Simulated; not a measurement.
## Hf3AlN (Cmcm) as a reference phase

A reference phase for chemical potentials: Hf3AlN (Cmcm).

Program: an electronic-structure code. Level of theory: plane-wave PAW DFT, r2SCAN; relaxation of a reference phase for chemical potentials; PAW set soft_1. Results are calculated unless marked as measured.

## (1) The starting structure

It takes space group Cmcm (No. 63, orthorhombic). The conventional cell has a = 3.303 Å, b = 11.324 Å, c = 8.839 Å, α = 90.00°, β = 90.00°, γ = 90.00°. Nearest to Hf lie 2 N at 2.23 Å. Hf has 2 N at 2.26 Å nearest. Nearest to Al lie 8 Hf at 2.84 to 2.91 Å. N has 6 Hf at 2.23 to 2.26 Å nearest. Farther neighbours and most contacts between anions are not listed.

As a file:

```
Hf Al N
1.0
     1.65152   -5.66220    0.00000
     1.65152    5.66220    0.00000
     0.00000    0.00000    8.83856
Hf Al N
6 2 2
Cartesian
  1.6515 -1.4520 4.0484
  1.6515 1.4520 4.7901
  1.6515 -1.4520 0.3708
  1.6515 1.4520 8.4677
  1.6515 -5.1728 2.2096
  1.6515 5.1728 6.6289
  1.6515 2.7981 2.2096
  1.6515 -2.7981 6.6289
  0.0000 0.0000 4.4193
  0.0000 0.0000 0.0000
```

## (2) Reference phase

Lattice and positions are set free, within the symmetry that the program keeps.

Input file r2scan/input.yaml:

```yaml
crystal:
  lattice:
    - [1.6515221, -5.6621956, 0.0]
    - [1.6515221, 5.6621956, 0.0]
    - [0.0, 0.0, 8.8385616]
  atoms:
    - { symbol: Hf, position: [0.62821771, 0.37178229, 0.45804343] }
    - { symbol: Hf, position: [0.37178229, 0.62821771, 0.54195657] }
    - { symbol: Hf, position: [0.62821771, 0.37178229, 0.04195657] }
    - { symbol: Hf, position: [0.37178229, 0.62821771, 0.95804343] }
    - { symbol: Hf, position: [0.95677956, 0.04322044, 0.25] }
    - { symbol: Hf, position: [0.04322044, 0.95677956, 0.75] }
    - { symbol: Al, position: [0.25291433, 0.74708567, 0.25] }
    - { symbol: Al, position: [0.74708567, 0.25291433, 0.75] }
    - { symbol: "N", position: [0.0, 0.0, 0.5] }
    - { symbol: "N", position: [0.0, 0.0, 0.0] }
basis:
  ecutwfc: 500
  xc_grid: 2
hamiltonian:
  xc: r2scan
  pseudopotentials: { kind: paw, paw: { folder: soft_1 } }
kpoints:
  mp_grid: { grid: [12, 12, 5] }
scf:
  occupations: { method: fermi_dirac, width: 0.05 }
  max_iter: 150
output:
  forces: true
  stress: true
relax:
  f_tol: 0.01
  max_steps: 60
  cell: {}
checkpoint:
  write: "../r2scan.run"
  compress: false
  write_wavefunctions: false
  write_every: 100000
```

On the command line:

```
$ dft run input.yaml --threads 4 --pin off --max-ram 6594MiB --backend cpu --events-out ev --progress --plain --runs-dir out
```

Numbers of over 12 decimals in the logs are rounded to 6 here.

What it wrote:

```text
[... repeated set-up lines and file paths are left out, and long positions are rounded to six places ...]
Engine: dft, aarch64-unknown-linux-gnu
Pseudopotentials: kind: paw
Pseudopotential: Hf, paw, valence charge 26, recommended cutoff 500 eV (meta_gga), soft_1/Hf.paw
Pseudopotential: Al, paw, valence charge 3, recommended cutoff 500 eV (meta_gga), soft_1/Al.paw
Pseudopotential: N, paw, valence charge 5, recommended cutoff 500 eV (meta_gga), soft_1/N.paw
Functional definition: r2SCAN
  parameter k0 = 0.174
  parameter k1 = 0.065
  parameter a1 = 4.9479
  exchange = r2scan_x(k0 = k0, k1 = k1, a1 = a1)
  correlation = r2scan_c
Crystal: 10 atoms, lattice volume = 165.303 Å³
Basis set: ecut = 500 eV, 4171 PW (Γ), exchange–correlation on 90×90×144 points (8 copies of the dense FFT grid, shifted against one another)
Bands: 104, of which v1, the nominal top of the filled ones, is band 86 counted from 1 (85 counted from 0)
Symmetry: 8 space group operations
Space group: Cmcm (ITA 63), of the structure as read, at distance tolerance 5.5e-5 Å
k-points: 129 of 720
Non-local potential: Hf, projectors of the file, l = 0: 3, l = 1: 2, l = 2: 2, l = 3: 3
Non-local potential: Al, projectors of the file, l = 0: 2, l = 1: 2, l = 2: 1
Non-local potential: N, projectors of the file, l = 0: 2, l = 1: 2, l = 2: 1
PAW form: soft (Blöchl's): semilocal exchange-correlation on the pseudo side does not see the compensation charge
PAW frozen core: Hf, regenerated for the run's functional (the file was generated under x = pbe(κ = 0.804, μ = 0.219515), c = pbe(β = 0.066725))
PAW frozen core: Al, regenerated for the run's functional (the file was generated under x = pbe(κ = 0.804, μ = 0.219515), c = pbe(β = 0.066725))
PAW frozen core: N, regenerated for the run's functional (the file was generated under x = pbe(κ = 0.804, μ = 0.219515), c = pbe(β = 0.066725))
PAW one-centre angular grid: Hf, 974 points (default); XC on 224 Gauss nodes
PAW one-centre angular grid: Al, 302 points (default); XC on 160 Gauss nodes
PAW one-centre angular grid: N, 302 points (default); XC on 160 Gauss nodes
Initial density: superposition of atomic densities (chi_scale 0.1, normalization cell, long waves kept (reshape's long-wave potential 0.10 eV rms))
Initial wavefunctions: pseudopotential atomic-orbital guess
Functional: x = r2scan, c = r2scan; τ floored in thin density (d = 2e-4 eV/Å³)
SCF iter   1: F=—  HF=-96264.258943 eV  |F-HF|=—  |Δ(HF+E_count)|=         —  Δρ=4.90e-2  dr2=7.89e0  dr2_τ=2.42e-1  ethr=3.10e-3  ⟨swp⟩=5.6  Hψ=43603  notcnv=0  defer=200
preconditioner: auto → Kerker (q_TF=auto, 2.746 Å⁻¹)  [metal: Δε(μ)=0.007 eV  Ē_g=17.528 eV  σ=0.050 eV  W_gap=0.03  n_scr=62 (ndim 8)  ℏωp=36.5 eV  f_vac=0.000  D(μ)=4.79/eV (n_scr^D=30)]
SCF iter   2: F=—  HF=-96264.059694 eV  |F-HF|=—  |Δ(HF+E_count)|=   1.99e-1  Δρ=2.82e-2  dr2=3.18e0  dr2_τ=6.00e-2  ethr=3.10e-3  ⟨swp⟩=2.0  Hψ=17395  notcnv=0  defer=1121
SCF iter   3: F=—  HF=-96263.856610 eV  |F-HF|=—  |Δ(HF+E_count)|=   2.03e-1  Δρ=1.28e-2  dr2=6.10e-1  dr2_τ=6.37e-2  ethr=1.85e-3  ⟨swp⟩=3.0  Hψ=22335  notcnv=0  defer=1121
SCF iter   4: F=—  HF=-96263.744101 eV  |F-HF|=—  |Δ(HF+E_count)|=   1.13e-1  Δρ=4.28e-3  dr2=4.78e-2  dr2_τ=2.03e-3  ethr=3.55e-4  ⟨swp⟩=3.1  Hψ=25497  notcnv=0  defer=1075
SCF iter   5: F=—  HF=-96263.718035 eV  |F-HF|=—  |Δ(HF+E_count)|=   2.61e-2  Δρ=3.28e-3  dr2=1.44e-2  dr2_τ=8.00e-4  ethr=2.78e-5  ⟨swp⟩=2.0  Hψ=24560  notcnv=0  defer=1075
SCF iter   6: F=—  HF=-96263.715494 eV  |F-HF|=—  |Δ(HF+E_count)|=   2.54e-3  Δρ=8.70e-4  dr2=1.62e-3  dr2_τ=1.03e-4  ethr=8.38e-6  ⟨swp⟩=2.0  Hψ=19903  notcnv=0  defer=1075
SCF iter   7: F=—  HF=-96263.715641 eV  |F-HF|=—  |Δ(HF+E_count)|=   1.47e-4  Δρ=3.00e-4  dr2=1.81e-4  dr2_τ=8.34e-6  ethr=9.44e-7  ⟨swp⟩=2.0  Hψ=23423  notcnv=0  defer=1075
SCF iter   8: F=—  HF=-96263.715703 eV  |F-HF|=—  |Δ(HF+E_count)|=   6.18e-5  Δρ=1.74e-4  dr2=4.54e-5  dr2_τ=7.29e-6  ethr=1.05e-7  ⟨swp⟩=2.0  Hψ=23459  notcnv=0  defer=1075
SCF iter   9: F=—  HF=-96263.715691 eV  |F-HF|=—  |Δ(HF+E_count)|=   1.19e-5  Δρ=7.51e-5  dr2=5.59e-6  dr2_τ=5.71e-7  ethr=2.64e-8  ⟨swp⟩=3.0  Hψ=24904  notcnv=0  defer=1075
SCF iter  10: F=—  HF=-96263.715690 eV  |F-HF|=—  |Δ(HF+E_count)|=   7.17e-7  Δρ=1.40e-5  dr2=2.95e-7  dr2_τ=1.80e-8  ethr=3.25e-9  ⟨swp⟩=2.1  Hψ=23467  notcnv=0  defer=1075
SCF iter  11: F=-96263.715690 eV  HF=-96263.715690 eV  |F-HF|=5.36e-8  |Δ(HF+E_count)|=   1.11e-7  Δρ=4.84e-6  dr2=5.53e-8  dr2_τ=3.38e-9  ethr=5.81e-11  ⟨swp⟩=5.0  Hψ=50560  notcnv=0
SCF 1 converged in 11 iterations: F = -96263.715690 eV  dr2 = 5.53e-8
  greatest PAW one-centre occupation: 0.998 electrons in one spin orbital (limit 2), on the Hf atom at site 5 (counted from 0), in its partial waves of l = 3
relax step   1: F+E_penalty+E_count = -96263.71568995 eV  Δ(F+E_penalty+E_count) = +0.000e0 eV  max|allowed force component| = 1.310e-1 eV/Å  Δτ_max = 0.0000 Å  P = +1.042 GPa  Ω = 165.303 Å³  (11 SCF iters, dr2 threshold 1.00e-7 eV, accepted)
[... the SCF cycles and remarks between the steps are left out from here to the last step ...]
relax step   2: F+E_penalty+E_count = -96263.71382564 eV  Δ(F+E_penalty+E_count) = +1.864e-3 eV  max|allowed force component| = 1.117e-1 eV/Å  Δτ_max = 0.0136 Å  P = -1.170 GPa  Ω = 167.310 Å³  energy of the carried Pulay correction = -3.249e-4 eV  (8 SCF iters, dr2 threshold 1.00e-6 eV, rejected (line search))
relax step   3: F+E_penalty+E_count = -96263.71980246 eV  Δ(F+E_penalty+E_count) = -4.113e-3 eV  max|allowed force component| = 1.656e-2 eV/Å  Δτ_max = 0.0065 Å  P = +0.000 GPa  Ω = 166.144 Å³  energy of the carried Pulay correction = -1.366e-4 eV  (12 SCF iters, accepted)
relax step   4: F+E_penalty+E_count = -96263.71961700 eV  Δ(F+E_penalty+E_count) = +1.855e-4 eV  max|allowed force component| = 2.727e-2 eV/Å  Δτ_max = 0.0035 Å  P = -0.171 GPa  Ω = 166.405 Å³  energy of the carried Pulay correction = -1.788e-4 eV  (7 SCF iters, dr2 threshold 1.00e-7 eV, rejected (line search))
relax step   5: F+E_penalty+E_count = -96263.72004921 eV  Δ(F+E_penalty+E_count) = -2.468e-4 eV  max|allowed force component| = 3.461e-3 eV/Å  Δτ_max = 0.0019 Å  P = +0.003 GPa  Ω = 166.169 Å³  energy of the carried Pulay correction = -1.406e-4 eV  (11 SCF iters, accepted)
Initial wavefunctions: pseudopotential atomic-orbital guess (no wavefunctions were taken with the density)
iter 1 solved again at ethr=4.69e-8 eV; its pass at ethr=3.10e-3 eV (dr2=8.07e-5 eV) is discarded
SCF iter   1: F=—  HF=-96263.720086 eV  |F-HF|=—  |Δ(HF+E_count)|=         —  Δρ=5.57e-5  dr2=9.75e-8  dr2_τ=5.41e-8  ethr=4.69e-8  ⟨swp⟩=3.6  Hψ=88120  notcnv=0
SCF iter   2: F=—  HF=-96263.720182 eV  |F-HF|=—  |Δ(HF+E_count)|=   9.68e-5  Δρ=2.82e-5  dr2=2.51e-8  dr2_τ=3.11e-7  ethr=5.67e-11  ⟨swp⟩=2.7  Hψ=25009  notcnv=0
SCF iter   3: F=—  HF=-96263.720188 eV  |F-HF|=—  |Δ(HF+E_count)|=   5.31e-6  Δρ=1.08e-6  dr2=4.31e-10  dr2_τ=4.08e-10  ethr=1.46e-11  ⟨swp⟩=2.0  Hψ=23889  notcnv=0
SCF iter   4: F=—  HF=-96263.720188 eV  |F-HF|=—  |Δ(HF+E_count)|=   3.99e-9  Δρ=4.42e-7  dr2=1.83e-10  dr2_τ=3.46e-11  ethr=1.00e-12  ⟨swp⟩=5.4  Hψ=57054  notcnv=0
SCF iter   5: F=-96263.720188 eV  HF=-96263.720188 eV  |F-HF|=1.16e-10  |Δ(HF+E_count)|=  3.93e-10  Δρ=2.66e-7  dr2=7.68e-11  dr2_τ=4.77e-12  ethr=1.00e-12  ⟨swp⟩=4.4  Hψ=47198  notcnv=0
SCF 6 converged in 5 iterations: F = -96263.720188 eV  dr2 = 7.68e-11
relax step   6: F+E_penalty+E_count = -96263.72018772 eV  Δ(F+E_penalty+E_count) = -1.385e-4 eV  max|allowed force component| = 3.454e-3 eV/Å  Δτ_max = 0.0000 Å  P = +0.003 GPa  Ω = 166.169 Å³  stress off target by 2.96e-2 GPa  SCF on the basis re-selected at this cell (its energy is not comparable with the rows above)  (5 SCF iters)
basis re-selected at this cell: Δ(F+E_penalty+E_count) = -1.385e-4 eV, ΔP = -0.000 GPa vs the last step (what re-selecting the basis moved, of the pressure what is left beyond the Pulay correction that the steps carried, after the strain that the cell walked [...]
SCF converged after 5 iterations
Free energy (F): -96263.720188 eV
Harris-Foulkes:  -96263.720188 eV  (|F-HF|=1.16e-10)
Internal energy: -96263.680684 eV  (E = F + TS)
E sigma→0 (E₀):  -96263.700436 eV
Entropy (-TS):   -0.039504 eV (-3.950 meV/atom)
Fermi energy:    16.968535 eV
--- Per-component energies (eV) ---
  E_band       = -178.229290
  E_kinetic    = 2754.494554
  E_local      = -42112.390968  (includes V_loc(G=0)·N_el)
  E_nonlocal   = 427.753981
  E_hartree    = 20501.281748
  E_xc         = -1700.230830
  E_vxc        = -1913.635909  (∫ρ·V_xc dr)
  E_paw        = -47534.949700  (= ΣΔE_a)
  E_vpaw       = -432.669131  (= ΣTr[D̂ρ^β])
  E_aug_tail   = 0.000544  (compensation charges beyond the density's cutoff)
  E_vtau       = 95.654765  (kinetic-family band-sum trace: ∫τ·v_τ [+ j·A + Jᵃ·Aᵃ] dr)
  E_ewald      = -28601.389992
  E_core_change = 1.749979  (= ΣΔE_core)
  E_smearing   = -0.039504  (= −TS)
  E_closure    = -0.000000  (closes the sum)
  Σ components = -96263.720188   (vs F -96263.720188, Δ=0.00e0)
--- Forces (eV/Å), atoms counted from 1 ---
  atom   1  Hf    -0.00000000    -0.00006309    -0.00029398
  atom   2  Hf     0.00000000     0.00006309     0.00029398
  atom   3  Hf     0.00000000    -0.00006309     0.00029398
  atom   4  Hf     0.00000000     0.00006309    -0.00029398
  atom   5  Hf    -0.00000000     0.00151216     0.00000000
  atom   6  Hf     0.00000000    -0.00151216    -0.00000000
  atom   7  Al    -0.00000000    -0.00345415     0.00000000
  atom   8  Al     0.00000000     0.00345415    -0.00000000
  atom   9  N     -0.00000000     0.00000000     0.00000000
  atom  10  N      0.00000000     0.00000000     0.00000000
  max |Σ_I F_I| component: 2.02e-17 eV/Å
--- Stress (GPa, compression-positive) ---
        0.029614       0.000000      -0.000000
        0.000000       0.001538      -0.000000
       -0.000000      -0.000000      -0.021765
  P = ⅓ Tr σ = 0.0031 GPa (0.031 kbar)
--- Relaxed structure (5 steps of the walk, 3 accepted, 1 SCFs on fresh bases) ---
  F+E_penalty+E_count = -96263.72018772 eV   max|allowed force component| = 3.454e-3 eV/Å   (the final SCF, on the basis selected at the relaxed cell)
  cell:  # Å, volume = 166.1689 Å³
    - [1.653581, -5.674652, -2.776900822528763e-19]
    - [1.653581, 5.674652, -2.776900822528767e-19]
    - [-1.4861326395215158e-18, 0, 8.854313]
  atoms:
    - { symbol: Hf, position: [0.628650, 0.371350, 0.457866] }
    - { symbol: Hf, position: [0.371350, 0.628650, 0.542134] }
    - { symbol: Hf, position: [0.628650, 0.371350, 0.042134] }
    - { symbol: Hf, position: [0.371350, 0.628650, 0.957866] }
    - { symbol: Hf, position: [0.956389, 0.043611, 0.250000] }
    - { symbol: Hf, position: [0.043611, 0.956389, 0.750000] }
    - { symbol: Al, position: [0.253057, 0.746943, 0.250000] }
    - { symbol: Al, position: [0.746943, 0.253057, 0.750000] }
    - { symbol: N, position: [0, 0, 0.500000] }
    - { symbol: N, position: [0, 0, 0] }
```

The job ended after 7.1 min (4 threads of Arm Neoverse V1, shared host; peak memory 2.2 GiB).

Relaxation path:

```
step  energy less that of the first step (eV)  largest force component (eV/Å)  pressure (GPa)  volume (Å³)
   1                                   0.0000                          0.1310            1.04       165.30
   2                                   0.0019                          0.1117           -1.17       167.31
   3                                  -0.0041                          0.0166            0.00       166.14
   4                                  -0.0039                          0.0273           -0.17       166.40
   5                                  -0.0044                          0.0035            0.00       166.17
  6*                                  -0.0045                          0.0035            0.00       166.17
```

Relaxation steps marked * repeat the geometry before them on a plane-wave basis chosen anew for their cell, so energy and pressure can jump there. Relaxation steps 2, 4 were tried and not accepted.

The run keeps the 8 symmetry operations that it works with, so distortions that break them were not tested.

```
conventional cell, symmetrised  before   after  change
                         a (Å)   3.303   3.307  +0.1 %
                         b (Å)  11.324  11.349  +0.2 %
                         c (Å)   8.839   8.854  +0.2 %
              volume (Å³/atom)   16.53   16.62  +0.5 %
```

Final coordinates:

```xyz
10
Lattice="1.6536 -5.6747 0.0000 1.6536 5.6747 0.0000 0.0000 0.0000 8.8543" Properties=species:S:1:pos:R:3 pbc="T T T"
Hf    1.6536   -1.4601    4.0541
Hf    1.6536    1.4601    4.8002
Hf    1.6536   -1.4601    0.3731
Hf    1.6536    1.4601    8.4812
Hf    1.6536   -5.1797    2.2136
Hf    1.6536    5.1797    6.6407
Al    1.6536    2.8026    2.2136
Al    1.6536   -2.8026    6.6407
N     0.0000    0.0000    4.4272
N     0.0000    0.0000    0.0000
```

Numbers from this step:

```
energy per atom on the program's zero : -9626.3700 eV
```

The relaxation ends with a largest force component of 0.0035 eV/Å and a pressure of 0.00 GPa.

## (3) Results

| Property | Result |
| --- | --- |
| formation energy from Hf (hcp), Al (fcc) and N (N2 molecule) | -1.048 eV/atom |
| volume per atom, start and end | 16.53 and 16.62 Å³ |
| cell vectors at the end, lengths | 5.911, 5.911, 8.854 Å |

In words: The cell grew by 0.5 % in volume. From the first step to the last the energy fell by 0.004 eV, across changes of basis, and the largest move was 0.005 Å (Hf2 and 3 other atoms alike). The energy per atom is on the program's own zero and has a meaning only in differences between runs alike.

[Logs are printed without paths, hosts, clocks, repeated set-up lines and the standing remarks that a program may print on its own settings, such as how far it seeks lower states.]

[Elemental Th, Pa, Ac and Ra were run at their measured lattice, without relaxation.]

[Hosts, paths, dates, database ids (printed as entryN), source tags and the programs' standing remarks are cut or masked in the printed files.]
